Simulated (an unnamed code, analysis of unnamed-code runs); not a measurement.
# Ni_Mg in MgH2 (P4_2/mnm): configuration coordinates and capture (+1/0)

How strongly does a change of charge at Ni_Mg couple to the lattice of MgH2 (P4_2/mnm)? We take a cell of 72 host atoms with 1 Mg taken out and 1 Ni put in, with the states relaxed beforehand.

Calculated with the unnamed code; plane-wave PAW DFT, PBEsol+U (4 eV); two charge states of a defect supercell on the line between their minima, with what follows for optical transitions and capture.

## (1) The structure

The cell holds 72 atoms: 23 Mg, 48 H and 1 Ni. Cell: a = 8.954 Å, b = 8.954 Å, c = 9.023 Å, α = 90.0°, β = 90.0°, γ = 90.0°. It derives from MgH2 (space group P4_2/mnm). Nearest the centre at fractional (0.500, 0.500, 0.667): Ni68 at 0.00 Å, H15 at 1.72 Å, H28 at 1.72 Å, H48 at 1.72 Å, H34 at 1.72 Å, H54 at 1.72 Å, H71 at 1.73 Å, Mg62 at 2.93 Å.

Screening for the image-charge correction: ε∞ = (4.16, 4.16, 4.21), ε0 = (11.89, 11.89, 8.50), computed on the host (DFPT, PBEsol).

The cell's shortest repeat is 9.0 Å.

Found beforehand by place-levels on the two relaxed states: the level (+1/0) lies 1.42 eV above the valence top of a gap of 3.47 eV (PBEsol+U (4 eV)).

## (2) Charge 0 at its own minimum

This point is the zero of the line: the relaxed structure of the state that holds the electron.

Input file cc1.q0_M2.l0/input.yaml:

```yaml
crystal:
  lattice:
    - [8.95437022, 0.0, 0.0]
    - [0.0, 8.95437022, 0.0]
    - [0.0, 0.0, 9.02322211]
  atoms:
    - { symbol: Mg, position: [0.24997059, 0.25000614, 0.16671997] }
    - { symbol: Mg, position: [0.00039441, 0.00023914, -0.00075637] }
    - { symbol: H, position: [0.34980829, 0.34956858, 0.00083455] }
[... 3 atom lines left out ...]
    - { symbol: Mg, position: [0.25660013, 0.25652324, 0.50101738] }
[... 1 atom line left out ...]
    - { symbol: H, position: [0.3498707, 0.34963562, 0.33252272] }
    - { symbol: H, position: [0.40509037, 0.10063448, 0.50012863] }
[... 1 atom line left out ...]
    - { symbol: H, position: [0.10087083, 0.40519241, 0.50006174] }
    - { symbol: Mg, position: [0.25643676, 0.25633273, 0.83242227] }
[... 1 atom line left out ...]
    - { symbol: H, position: [0.36427519, 0.36396979, 0.66678175] }
    - { symbol: H, position: [0.40501412, 0.10055369, 0.83328211] }
    - { symbol: H, position: [0.15731487, 0.15741876, 0.66664894] }
    - { symbol: H, position: [0.10087196, 0.4052095, 0.83329903] }
[... 6 atom lines left out ...]
    - { symbol: Mg, position: [0.25185368, 0.7489142, 0.50333591] }
[... 2 atom lines left out ...]
    - { symbol: H, position: [0.40896183, 0.59137232, 0.52523589] }
[... 2 atom lines left out ...]
    - { symbol: Mg, position: [0.25190874, 0.74883571, 0.83001514] }
[... 1 atom line left out ...]
    - { symbol: H, position: [0.34284674, 0.85487694, 0.66666523] }
    - { symbol: H, position: [0.40908025, 0.59144205, 0.80818932] }
    - { symbol: H, position: [0.1456359, 0.65812674, 0.6666586] }
[... 7 atom lines left out ...]
    - { symbol: Mg, position: [0.74884748, 0.2519259, 0.50333986] }
[... 4 atom lines left out ...]
    - { symbol: H, position: [0.59160358, 0.40924418, 0.52520365] }
    - { symbol: Mg, position: [0.74893708, 0.25183894, 0.83004673] }
[... 1 atom line left out ...]
    - { symbol: H, position: [0.85514801, 0.34255511, 0.66667709] }
[... 1 atom line left out ...]
    - { symbol: H, position: [0.65800499, 0.14581343, 0.66669756] }
    - { symbol: H, position: [0.59174235, 0.40929744, 0.80815323] }
[... 1 atom line left out ...]
    - { symbol: Mg, position: [0.50030087, 0.50021185, -0.00818615] }
[... 2 atom lines left out ...]
    - { symbol: H, position: [0.6507768, 0.65097378, 0.00088932] }
[... 1 atom line left out ...]
    - { symbol: Mg, position: [0.74425619, 0.74428715, 0.50096891] }
    - { symbol: Mg, position: [0.50034752, 0.50036486, 0.3415529] }
[... 1 atom line left out ...]
    - { symbol: H, position: [0.89989163, 0.59546773, 0.50013731] }
    - { symbol: H, position: [0.6508586, 0.65104754, 0.33254038] }
    - { symbol: H, position: [0.59566303, 0.90009896, 0.50007946] }
    - { symbol: Mg, position: [0.74410471, 0.74407793, 0.83240449] }
    - { symbol: Ni, position: [0.50034928, 0.50035132, 0.66668946], spin: 2.0 }
    - { symbol: H, position: [0.8433352, 0.8432553, 0.66677976] }
    - { symbol: H, position: [0.89983374, 0.59540052, 0.83317892] }
    - { symbol: H, position: [0.63637618, 0.63676067, 0.66660504] }
    - { symbol: H, position: [0.59571228, 0.90007837, 0.83330081] }
  host:
    repeats: [2, 2, 3]
    atoms:
      - { symbol: Mg, position: [0.5, 0.5, 0.5] }
      - { symbol: Mg, position: [0.0, 0.0, 0.0] }
      - { symbol: H, position: [0.69554375, 0.69554375, 0.0] }
      - { symbol: H, position: [0.80445625, 0.19554375, 0.5] }
      - { symbol: H, position: [0.30445625, 0.30445625, 0.0] }
      - { symbol: H, position: [0.19554375, 0.80445625, 0.5] }
basis:
  ecutwfc: 420
  xc_grid: 2
hamiltonian:
  xc: pbesol
  hubbard: { sites: [{ species: Ni, l: d, u_eff: 4.0 }] }
kpoints:
  mp_grid: { grid: [1, 1, 1] }
magnetization:
  spin_polarized: true
  initial_magnetization: 2
  spin_locking: { lock_magnetization: hard }
scf:
  occupations: { method: fermi_dirac, width: 0.01 }
  max_iter: 80
output:
  forces: true
  charged_corrections:
    epsilon: [4.16, 4.16, 4.21]
    static_epsilon: [11.89, 11.89, 8.5]
    defect_position: [0.5, 0.5, 0.666667]
  eigenvalues: true
checkpoint:
  read: "../q0_M2.relax_smeared.run"
  write: "../cc1.q0_M2.l0.run"
  compress: false
  write_wavefunctions: false
  write_every: 100000
```

Started as:

```console
$ dft run input.yaml --threads 4 --pin off --max-ram 7536MiB --backend cpu --events-out ev --progress --plain --runs-dir out
```

Numbers of over 12 decimals in the logs are rounded to 6 here.

Log:

```text
[... repeated set-up lines and file paths are left out, and long positions are rounded to six places ...]
Mg: projections on atomic orbitals take those of the free atom [He] 2s2 2p6 3s2, of charge +0.00 (hamiltonian.pseudopotentials.projection_atoms); the dataset's partial waves leave at most 2.0e-8 of an orbital's norm unspanned inside its sphere
H: projections on atomic orbitals take those of the free atom 1s1, of charge +0.00 (hamiltonian.pseudopotentials.projection_atoms); the dataset's partial waves leave at most 1.2e-11 of an orbital's norm unspanned inside its sphere
Ni: projections on atomic orbitals take those of the free atom [Ne] 3s2 3p6 3d8 4s2, of charge +0.00 (hamiltonian.pseudopotentials.projection_atoms); the dataset's partial waves leave at most 1.6e-6 of an orbital's norm unspanned inside its sphere
Engine: dft, aarch64-unknown-linux-gnu
Pseudopotentials: kind: paw
Pseudopotential: Mg, paw, valence charge 10, recommended cutoff 420 eV (normal), Mg.paw
Pseudopotential: H, paw, valence charge 1, recommended cutoff 420 eV (normal), H.paw
Pseudopotential: Ni, paw, valence charge 18, recommended cutoff 420 eV (normal), Ni.paw
Functional definition: PBEsol
  exchange = pbesol_x
  correlation = pbesol_c
Crystal: 72 atoms, lattice volume = 723.489 Å³
Basis set: ecut = 420 eV, 14111 PW (Γ), exchange–correlation on 120×120×128 points (8 copies of the dense FFT grid, shifted against one another)
Bands: 221, of which v1, the nominal top of the filled ones, is band 148 counted from 1 (147 counted from 0)
Symmetry: 1 space group operations
Space group: P1 (ITA 1), of the structure as read, at distance tolerance 9.0e-5 Å
Magnetic group: BNS 1.1 (UNI 1), of the structure as read, at distance tolerance 9.0e-5 Å
k-points: 1
Non-local potential: Mg, projectors of the file, l = 0: 3, l = 1: 2, l = 2: 1
Non-local potential: H, projectors of the file, l = 0: 2, l = 1: 1
Non-local potential: Ni, projectors of the file, l = 0: 3, l = 1: 2, l = 2: 3, l = 3: 1
PAW form: soft (Blöchl's): semilocal exchange-correlation on the pseudo side does not see the compensation charge
PAW frozen core: Mg, regenerated for the run's functional, and the local potential with it (the file was generated under x = pbe(κ = 0.804, μ = 0.219515), c = pbe(β = 0.066725))
PAW frozen core: Ni, regenerated for the run's functional, and the local potential with it (the file was generated under x = pbe(κ = 0.804, μ = 0.219515), c = pbe(β = 0.066725))
PAW one-centre angular grid: Mg, 110 points (default); XC on 64 Gauss nodes
PAW one-centre angular grid: H, 110 points (default); XC on 64 Gauss nodes
PAW one-centre angular grid: Ni, 590 points (default); XC on 64 Gauss nodes
Initial density: read from a saved state, or passed on in memory by an earlier SCF of this step, an earlier step, the calling program or the single point that the run made first
Starting moments: Σ|m| = 2 μB on 1 of 72 sites; this step starts from the density that it was given
Initial wavefunctions: those read from a saved state, or passed on in memory by an earlier step or the calling program
Functional: x = pbesol(κ = 0.804, μ = 0.123457), c = pbesol(β = 0.046)
iter 1 solved again at ethr=5.21e-12 eV; its pass at ethr=7.30e-11 eV (dr2=1.54e-8 eV) is discarded
SCF iter   1: F=—  HF=-50542.132558 eV  |F-HF|=—  |Δ(HF+E_count)|=         —  Δρ=2.76e-6 (↑5.26e-7 ↓2.76e-6)  dr2=1.54e-8  dr2_m=1.20e-8  M=2.000 μB ∫|m|=2.195 μB  β_m=0.30  ethr=5.21e-12  ⟨swp⟩=1.0  Hψ=2034  notcnv=0
preconditioner: auto → Resta (q_TF=auto, 2.351 Å⁻¹)  ε∞=3.0  [insulator: Δε(μ)=3.150 eV  Ē_g=9.863 eV  σ=0.010 eV  W_gap=1.00  n_scr=170 (ndim 8)  ℏωp=14.1 eV  f_vac=0.000  D(μ)=0.00/eV (n_scr^D=0)  ε∞_Penn≈3.0]
spin=Collinear: Resta preconditioning applied to the charge; magnetization (m = ρ↑ − ρ↓) channel mixes plain (no charge-response kernel on spin).
SCF iter   2: F=-50542.132558 eV  HF=-50542.132558 eV  |F-HF|=4.43e-8  |Δ(HF+E_count)|=   3.22e-8  Δρ=2.34e-6 (↑4.15e-7 ↓2.34e-6)  dr2=8.06e-9  dr2_m=9.00e-9  M=2.000 μB ∫|m|=2.195 μB  ethr=5.21e-12  ⟨swp⟩=1.0  Hψ=1017  notcnv=0
SCF 1 converged in 2 iterations: F = -50542.132558 eV  dr2 = 8.06e-9
  greatest PAW one-centre occupation: 1.002 electrons in one spin orbital (limit 2), on the Ni atom at site 67 (counted from 0), in its partial waves of l = 1
SCF converged after 2 iterations
Magnetization: 2.0000 μB (149.0000 up, 147.0000 down)
Absolute magnetization: 2.1948 μB (∫|ρ↑−ρ↓|, with the PAW one-centre terms)
Spin contamination: 0.0103 ħ² per cell (⟨S²⟩ above its minimum at these occupations)
Per-site moments (μB) at R_I (Å): [(-3.033510957489295e-5, 0.795917), (0.000159093, 0.802164), (-0.000630354, 0.787230), [... 69 left out ...]
Free energy (F): -50542.132558 eV
Harris-Foulkes:  -50542.132558 eV  (|F-HF|=4.43e-8)
Internal energy: -50542.132558 eV  (E = F + TS)
E sigma→0 (E₀):  -50542.132558 eV
Fermi energy:    3.970161 (↑ 4.824448, ↓ 3.297294) eV
--- Per-component energies (eV) ---
  E_band       = -9127.320779
  E_kinetic    = 2684.961299
  E_local      = -45173.401185  (includes V_loc(G=0)·N_el)
  E_nonlocal   = 2907.191457
  E_hartree    = 16576.804936
  E_xc         = -1173.993580
  E_vxc        = -1525.333940  (∫ρ·V_xc dr)
  E_hubbard    = 1.186851  (on-site DFT+U / exact-exchange correction)
  E_vhub       = -14.914336  (the Hubbard potential's part of the band-sum identity)
  E_paw        = -8081.592335  (= ΣΔE_a)
  E_vpaw       = -1159.376699  (= ΣTr[D̂ρ^β])
  E_aug_tail   = -0.059750  (compensation charges beyond the density's cutoff)
  E_ewald      = -18284.781372
  E_core_change = 1.551121  (= ΣΔE_core)
  E_smearing   = -0.000000  (= −TS)
  E_closure    = 0.000000  (closes the sum)
  Σ components = -50542.132558   (vs F -50542.132558, Δ=0.00e0)
--- Forces (eV/Å), atoms counted from 1 ---
  atom   1  Mg     0.00237865     0.00077662    -0.00041658
  atom   2  Mg     0.00007067     0.00136125    -0.00124842
  [... 4 atoms left out ...]
  atom   7  Mg    -0.00040049    -0.00059000     0.00001544
  [... 7 atoms left out ...]
  atom  15  H      0.00113849     0.00186929    -0.00009605
  [... 12 atoms left out ...]
  atom  28  H      0.00244493    -0.00092325    -0.00116286
  [... 5 atoms left out ...]
  atom  34  H      0.00202820    -0.00182089     0.00049237
  [... 13 atoms left out ...]
  atom  48  H     -0.00159221     0.00146867    -0.00052848
  [... 5 atoms left out ...]
  atom  54  H     -0.00246029     0.00122421     0.00019411
  [... 1 atom left out ...]
  atom  56  Mg     0.00069122     0.00132007     0.00120083
  [... 5 atoms left out ...]
  atom  62  Mg    -0.00044249    -0.00044920    -0.00035237
  [... 5 atoms left out ...]
  atom  68  Ni    -0.00032397    -0.00058666     0.00050449
  [... 2 atoms left out ...]
  atom  71  H     -0.00080420    -0.00249618     0.00037773
  [... 1 atom left out ...]
  max |Σ_I F_I| component: 8.15e-6 eV/Å
--- Band table (eV) ---
  k-point 0 ↑: bands = ["-100.1354", "-71.3690", "-71.3683", "-71.2712", [... 213 left out ...] "13.7611", "13.8287", "13.8961", "13.9093"]
  k-point 0 ↓: bands = ["-98.5378", "-71.3626", "-71.3620", "-71.2696", [... 213 left out ...] "13.7995", "13.8556", "13.9247", "13.9857"]
Occupation matrices written to <dir>
```

Elapsed: 4.5 s, on 4 threads of Arm Neoverse V2, shared host; peak memory 1.1 GiB.

## (3) Points between and beyond the minima

The two minima differ in many coordinates; the straight line between them reduces these to one, along which both energy curves can be drawn. Points beyond both ends test how harmonic the wells are.

Structures on the straight line R(λ) = R₀ + λ (R₁ − R₀), with the centre of mass held: λ = 0 is the minimum of charge 0, λ = 1 that of charge +1. Each run starts from a saved state.

One of them, charge +1, moment 1, at λ = -0.4:

cc1.qp1_M1.lm0.4/input.yaml differs from cc1.q0_M2.l0/input.yaml in the positions (at λ = -0.4) and in:

```yaml
total_charge: 1
magnetization:
  spin_polarized: true
  initial_magnetization: 1
  spin_locking: { lock_magnetization: hard }
output:
  forces: true
  charged_corrections:
    epsilon: [4.16, 4.16, 4.21]
    static_epsilon: [11.89, 11.89, 8.5]
    defect_position: [0.5, 0.5, 0.666667]
checkpoint:
  read: "../qp1_M1.relax_smeared.run"
  write: "../cc1.qp1_M1.lm0.4.run"
  compress: false
  write_wavefunctions: false
  write_every: 100000
```

Log:

```text
[...]
Warning: checkpoint.read: the run can stay near the saved state's solution: 72 site(s) moved relative to the saved geometry (max |Δs| = 3.116e-2 fractional); [...]
[...]
Crystal: 72 atoms, lattice volume = 723.489 Å³
Basis set: ecut = 420 eV, 14111 PW (Γ), exchange–correlation on 120×120×128 points (8 copies of the dense FFT grid, shifted against one another)
[...]
F Makov-Payne    = n/a  (the rows are of the electrons' constant alone; dft place-levels tells what screens the charge)
  no potential alignment in this run, which stands beside a crystal: run the host's input off dft write-host-input, and read the two finished runs by dft place-levels (neither reads a slab, a wire or a sheet, whose cell leaves a vacuum)
--- Band table (eV) ---
[...]
Occupation matrices written to <dir>
[key lines of the parts left out:]
SCF converged after 15 iterations
Magnetization: 1.0000 μB (148.0000 up, 147.0000 down)
Free energy (F): -50544.617023 eV
Fermi energy:    2.368418 (↑ 2.368418, ↓ 2.513402) eV
```

It took 38 s on 4 threads; peak memory 1.2 GiB.

One of them, charge 0, moment 2, at λ = -0.4:

The input cc1.q0_M2.lm0.4/input.yaml has the atoms of cc1.qp1_M1.lm0.4/input.yaml; these sections differ:

```yaml
magnetization:
  spin_polarized: true
  initial_magnetization: 2
  spin_locking: { lock_magnetization: hard }
checkpoint:
  read: "../q0_M2.relax_smeared.run"
  write: "../cc1.q0_M2.lm0.4.run"
  compress: false
  write_wavefunctions: false
  write_every: 100000
```

Left out against it: total_charge.

Log:

```text
[...]
Crystal: 72 atoms, lattice volume = 723.489 Å³
Basis set: ecut = 420 eV, 14111 PW (Γ), exchange–correlation on 120×120×128 points (8 copies of the dense FFT grid, shifted against one another)
Bands: 221, of which v1, the nominal top of the filled ones, is band 148 counted from 1 (147 counted from 0)
Symmetry: 1 space group operations
[...]
[... 1 atom left out ...]
  atom  56  Mg     0.11032119    -0.10764499     0.31424085
  [... 5 atoms left out ...]
  atom  62  Mg    -0.10908408     0.10825390    -0.31229716
  [... 5 atoms left out ...]
  atom  68  Ni    -0.00059386    -0.00154788     0.00001627
  [... 2 atoms left out ...]
  atom  71  H     -0.31888480    -0.32092633     0.00069322
  [... 1 atom left out ...]
  max |Σ_I F_I| component: 7.47e-7 eV/Å
--- Band table (eV) ---
[...]
Occupation matrices written to <dir>
[key lines of the parts left out:]
SCF converged after 9 iterations
Magnetization: 2.0000 μB (149.0000 up, 147.0000 down)
Free energy (F): -50542.018593 eV
Fermi energy:    3.673561 (↑ 4.667828, ↓ 3.173943) eV
```

Wall time 11 s (4 threads); peak memory 1.2 GiB.

Energies over each state's lowest point (eV):

| λ | Q (amu½ Å) | charge +1, moment 1 | charge 0, moment 2 |
| --- | --- | --- | --- |
| -0.4 | -0.543 | 1.1717 | 0.1140 |
| 0 | 0.000 | 0.7479 | 0.0000 |
| 0.5 | 0.678 | 0.2045 | 0.1728 |
| 1 | 1.357 | 0.0000 | 0.6955 |
| 1.4 | 1.900 | 0.1527 | 1.3838 |

The 10 points took 2.7 min together, 11 s each at the median.

On a common scale the upper curve is charge +1 with an electron at the conduction bottom, so its minimum is set 2.05 eV (gap less level) over that of charge 0.

## (4) Analysis of the line

Each curve is fitted by a parabola E = ½ Ω² Q² through its own minimum; ħΩ is the phonon energy of the one effective mode and S = relaxation energy / ħΩ its Huang–Rhys factor.

ΔQ = 1.357 amu½ Å, ΔR = 0.511 Å, so the mode's mass is 7.0 amu. Point groups read at 0.1 Å tolerance: mmm (lower state), 2/m (upper state).

| state | ħΩ (meV) | relaxation energy (eV) | S | largest miss of the parabola (meV) |
| --- | --- | --- | --- | --- |
| charge +1, moment 1 | 53.6 | 0.748 | 13.95 | 115.0 |
| charge 0, moment 2 | 56.5 | 0.695 | 12.30 | 8.3 |

The fit is rough: for the upper state it misses by up to 115 meV, the two points next to the minimum give ħΩ = 62 meV, and relaxation energy and ΔQ alone give 58 meV.

Move from the lower to the upper state's minimum by atom:

| atom | x (Å) | y (Å) | z (Å) | size |
| --- | --- | --- | --- | --- |
| H34 | 0.034 | -0.034 | -0.200 | 0.206 |
| H48 | -0.034 | 0.034 | 0.199 | 0.205 |
| H71 | -0.122 | -0.124 | 0.001 | 0.174 |
| H15 | 0.119 | 0.122 | -0.001 | 0.170 |
| Mg31 | -0.080 | 0.079 | -0.011 | 0.113 |
| Mg43 | 0.078 | -0.080 | 0.011 | 0.112 |
| Mg56 | 0.068 | -0.066 | 0.027 | 0.099 |
| Mg62 | -0.066 | 0.068 | -0.028 | 0.099 |
| H17 | 0.056 | 0.055 | 0.000 | 0.078 |
| H69 | -0.055 | -0.054 | -0.001 | 0.077 |
| Mg67 | 0.017 | 0.033 | 0.054 | 0.066 |
| Mg61 | 0.032 | 0.016 | -0.054 | 0.065 |

(Part 1 of 2 ends here.)

[Logs are printed without paths, hosts, clocks, repeated set-up lines and the standing remarks that a program may print on its own settings, such as how far it seeks lower states.]

[Hosts, paths, dates, database ids (printed as entryN), source tags and the programs' standing remarks are cut or masked in the printed files.]

[For some hosts the program warned that the k-mesh of the response run may be too coarse for force constants and the static dielectric constant; such warnings are not shown here.]
